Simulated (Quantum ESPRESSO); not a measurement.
# Bands by layer and vacuum level of monolayer H-MoS2, part 5 of 5

How far below the vacuum do the levels of monolayer H-MoS2 lie, and where along the normal do they sit?

Quantum ESPRESSO 7.5; DFT, PBEsol, plane waves, ultrasoft GBRV pseudopotentials, scalar-relativistic.

So far, gap on the k-mesh (eV): step 3 (relaxation) 1.62.

The database entry behind the starting cell differs from later determinations by our own check (about 0.3 % long), so it need not match the best structure at ambient conditions.

### 6. Bands by layer (continued)

A(k,E), top over k along the path and E. Zero: valence-band maximum.

Values in eV⁻¹, 12 rows by 16 columns, each cell a mean:
```
0.18 0.12 0.08 0.16 0.25 0.16 0.20 0.16 0.20 0.27 0.30 0.27 0.25 0.32 0.24 0.18
0.23 0.28 0.29 0.33 0.49 0.85 0.92 0.91 0.69 0.43 0.26 0.17 0.13 0.13 0.17 0.23
0.07 0.10 0.18 0.27 0.28 0.14 0.10 0.11 0.19 0.27 0.21 0.10 0.06 0.06 0.07 0.07
0.03 0.02 0.03 0.04 0.05 0.05 0.05 0.05 0.05 0.04 0.03 0.03 0.02 0.02 0.02 0.03
0.10 0.08 0.06 0.08 0.17 0.21 0.21 0.21 0.20 0.09 0.05 0.06 0.09 0.11 0.11 0.11
0.05 0.13 0.35 0.42 0.35 0.29 0.22 0.27 0.32 0.39 0.36 0.40 0.41 0.22 0.08 0.05
0.28 0.28 0.23 0.25 0.24 0.34 0.47 0.40 0.31 0.31 0.34 0.32 0.31 0.45 0.36 0.28
0.42 0.47 0.34 0.26 0.38 0.33 0.23 0.27 0.34 0.24 0.22 0.20 0.18 0.22 0.48 0.44
0.47 0.40 0.43 0.45 0.20 0.06 0.03 0.04 0.12 0.36 0.41 0.29 0.26 0.28 0.30 0.45
0.35 0.33 0.32 0.20 0.14 0.05 0.03 0.04 0.09 0.17 0.22 0.32 0.35 0.31 0.28 0.36
0.22 0.19 0.11 0.06 0.09 0.17 0.18 0.17 0.13 0.07 0.14 0.23 0.26 0.28 0.29 0.22
0.03 0.02 0.02 0.01 0.01 0.02 0.02 0.02 0.01 0.01 0.02 0.03 0.05 0.04 0.03 0.03
```
Columns: k along the path (Å⁻¹) from 0 to 3.13; rows upwards: E (eV) from -7.14 to 4.17.

A(k,E), middle over k along the path and E. Zero: valence-band maximum.

Ten even steps from '0' (0.01 eV⁻¹) to '9' (1.04 eV⁻¹), each cell a mean:
```
210000111000000001222222332112
564210001212221121122111124665
236864322467676533322355676422
112676677632123566778999874211
354234432100000012233333334553
320000000000000000000000000123
000000000000000000000000000000
210000000001110000000000000112
664110012221112221000001124566
113554432100000013322344332111
000122210011211101245321100000
001000111123432212321111111000
100011225543334564100000001011
000110012479998521111000000100
123222223432123432111111111121
332233443100000124322221122223
110011110000000001122222222111
111111221000000012210011110011
112222123321112332222100011211
000000000123332100001111110000
000000000000000000000000000000
000000000000000000000000000000
```
Columns: k along the path (Å⁻¹) from 0 to 3.13; rows upwards: E (eV) from -7.14 to 4.17.

Peaks of A(k,E) at the labelled points: for each region the eleven nearest the zero at most, each over 6 % of that point's highest, and the highest may be left out; weight and spread sum the levels within three half widths or 0.3 eV, so near peaks share levels. Peaks of the spectral function, the first 40 of 74 rows:

| point | weight on | E (eV) | A (1/eV) | weight near the peak | rms spread of levels (eV) |
| --- | --- | --- | --- | --- | --- |
| K | total | -5.56 | 1.74 | 1 | 0 |
| K | total | -4.7 | 1.978 | 2 | 0.253 |
| K | total | -4.2 | 2.071 | 3 | 0.444 |
| K | total | -3.62 | 1.992 | 2 | 0.29 |
| K | total | -2.92 | 1.891 | 1 | 0 |
| K | total | -2.14 | 1.77 | 1 | 0 |
| K | total | -0.06 | 1.661 | 1 | 0 |
| K | total | 1.62 | 1.677 | 1 | 0 |
| K | total | 3.1 | 1.849 | 2 | 0.269 |
| K | total | 3.62 | 1.849 | 2 | 0.269 |
| K | top | -5.56 | 0.425 | 0.239 | 0 |
| K | top | -4.7 | 0.605 | 0.591 | 0.253 |
| K | top | -4.2 | 0.583 | 0.861 | 0.446 |
| K | top | -3.62 | 0.554 | 0.546 | 0.29 |
| K | top | -2.92 | 0.699 | 0.388 | 0 |
| K | top | -2.14 | 0.535 | 0.301 | 0 |
| K | top | -0.06 | 0.195 | 0.113 | 0 |
| K | top | 1.62 | 0.103 | 0.053 | 0 |
| K | top | 3.1 | 0.505 | 0.435 | 0.25 |
| K | top | 3.6 | 0.288 | 0.435 | 0.25 |
| K | middle | -5.56 | 0.191 | 0.109 | 0 |
| K | middle | -4.66 | 0.15 | 0.203 | 0.225 |
| K | middle | -4.18 | 0.305 | 0.486 | 0.383 |
| K | middle | -3.62 | 0.492 | 0.431 | 0.275 |
| K | middle | -2.14 | 0.21 | 0.116 | 0 |
| K | middle | -0.06 | 0.957 | 0.59 | 0 |
| K | middle | 1.62 | 0.824 | 0.499 | 0 |
| K | middle | 3.1 | 0.436 | 0.697 | 0.241 |
| K | middle | 3.62 | 0.856 | 0.697 | 0.241 |
| Γ | total | -5.76 | 1.623 | 1 | 0 |
| Γ | total | -2.74 | 3.369 | 2 | 0 |
| Γ | total | -1.62 | 4.235 | 3 | 0.089 |
| Γ | total | 0 | 1.717 | 1 | 0 |
| Γ | total | 2.82 | 4.233 | 4 | 0.156 |
| Γ | total | 3.06 | 4.238 | 4 | 0.156 |
| Γ | top | -5.76 | 0.353 | 0.218 | 0 |
| Γ | top | -2.74 | 0.426 | 0.24 | 0 |
| Γ | top | -1.66 | 0.925 | 0.687 | 0.093 |
| Γ | top | 0 | 0.388 | 0.226 | 0 |
| Γ | top | 2.82 | 1.244 | 1.228 | 0.156 |

States with weight above 0.08 nearest the zero at K of the zone, within the window kept, -5.9 to 4.2 eV (levels that the program groups as degenerate share a row):

| E (eV) | weight, total | weight, top | weight, middle |
| --- | --- | --- | --- |
| -5.57 | 1.00 | 0.24 | 0.11 |
| -4.71 | 1.00 | 0.31 | 0.06 |
| -4.20 | 1.00 | 0.28 | 0.15 |
| -3.62 | 1.00 | 0.27 | 0.28 |
| -2.93 | 1.00 | 0.39 | 0.02 |
| -2.15 | 1.00 | 0.30 | 0.12 |
| -0.07 | 1.00 | 0.11 | 0.59 |
| 1.62 | 1.00 | 0.05 | 0.50 |
| 3.08 | 1.00 | 0.30 | 0.20 |
| 3.62 | 1.00 | 0.14 | 0.50 |

States with weight above 0.08 nearest the zero at Γ of the zone, within the window kept, -5.9 to 4.2 eV (levels that the program groups as degenerate share a row):

```
E (eV)  weight, total  weight, top  weight, middle
 -5.76           1.00         0.22            0.36
 -2.75           2.00         0.24            0.91
 -1.78           1.00         0.30            0.05
 -1.59           2.00         0.38            0.34
  0.00           1.00         0.23            0.19
  2.78           2.00         0.56            0.27
  3.09           2.00         0.67            0.44
```

States with weight above 0.08 nearest the zero at M of the zone, within the window kept, -5.9 to 4.2 eV (levels that the program groups as degenerate share a row):

```csv
E (eV),"weight, total","weight, top","weight, middle"
-5.92,1.00,0.28,0.14
-4.89,1.00,0.34,0.05
-4.17,1.00,0.24,0.30
-3.28,1.00,0.21,0.14
-1.87,1.00,0.33,0.09
-1.02,1.00,0.32,0.09
-0.68,1.00,0.18,0.33
2.25,1.00,0.06,0.72
2.78,1.00,0.10,0.50
3.88,1.00,0.21,0.17
```

### 7. Summary of results

```
ionisation potential          : 5.96 eV
electron affinity (Kohn–Sham) : 4.33 eV
```

In words: The valence top of monolayer H-MoS2 lies 5.96 eV below the vacuum and the lowest empty level 4.33 eV. The gap on the path is indirect, from Γ to K; spin–orbit coupling, left out, lifts the top at K in such sheets and can make it direct. The scalar-relativistic gap is 0.78 eV wider than in the crystal as given, the usual direction, since the bands that disperse along the stacking narrow in few sheets; relaxation of the sheet may add to it. The in-plane lattice is the parent's, not this functional's own, and band edges are sensitive to such strain. The affinity uses the Kohn–Sham gap, which is too small, so the true affinity is lower and the true ionisation potential usually higher.

Measured cost of this study's runs, whether or not they are used above (MoS2, cutoff 544.2 eV), on shared hosts:

| program | run | level | atoms | k-mesh | hardware | wall time |
| --- | --- | --- | --- | --- | --- | --- |
| Quantum ESPRESSO's pw.x | SCF | PBEsol | 6 | 12×12×4 | 4 MPI ranks of Arm Neoverse V1 | 34 s |
| Quantum ESPRESSO's projwfc.x | projections | PBEsol | 6 | 12×12×4 | 4 MPI ranks of Arm Neoverse V1 | 1.9 s |
| Quantum ESPRESSO's pw.x | relaxation of atoms | PBEsol+D3(BJ) | 3 | 12×12×1 | 4 MPI ranks of Arm Neoverse V1 | 45 s |
| Quantum ESPRESSO's pw.x | SCF | PBEsol | 3 | 12×12×1 | 4 MPI ranks of Arm Neoverse V1 | 20 s |
| Quantum ESPRESSO's pp.x and average.x | post-processing | PBEsol | 3 | 12×12×1 | 1 thread of Arm Neoverse V1 | 1.9 s |
| Quantum ESPRESSO's pw.x | bands at fixed density | PBEsol | 3 | – | 4 MPI ranks of Arm Neoverse V1 | 22 s |

Each time is that of one step. Some steps read the files of earlier runs, which need not all be listed here.

[Logs are printed without paths, hosts, clocks, repeated set-up lines and the standing remarks that a program may print on its own settings, such as how far it seeks lower states.]

[Hosts, paths, dates, database ids (printed as entryN), source tags and the programs' standing remarks are cut or masked in the printed files.]

[Maps of the electrostatic potential energy from the unnamed code leave out the sawtooth potential of an applied field or a dipole correction, so their vacuum need not be flat; work functions include it.]
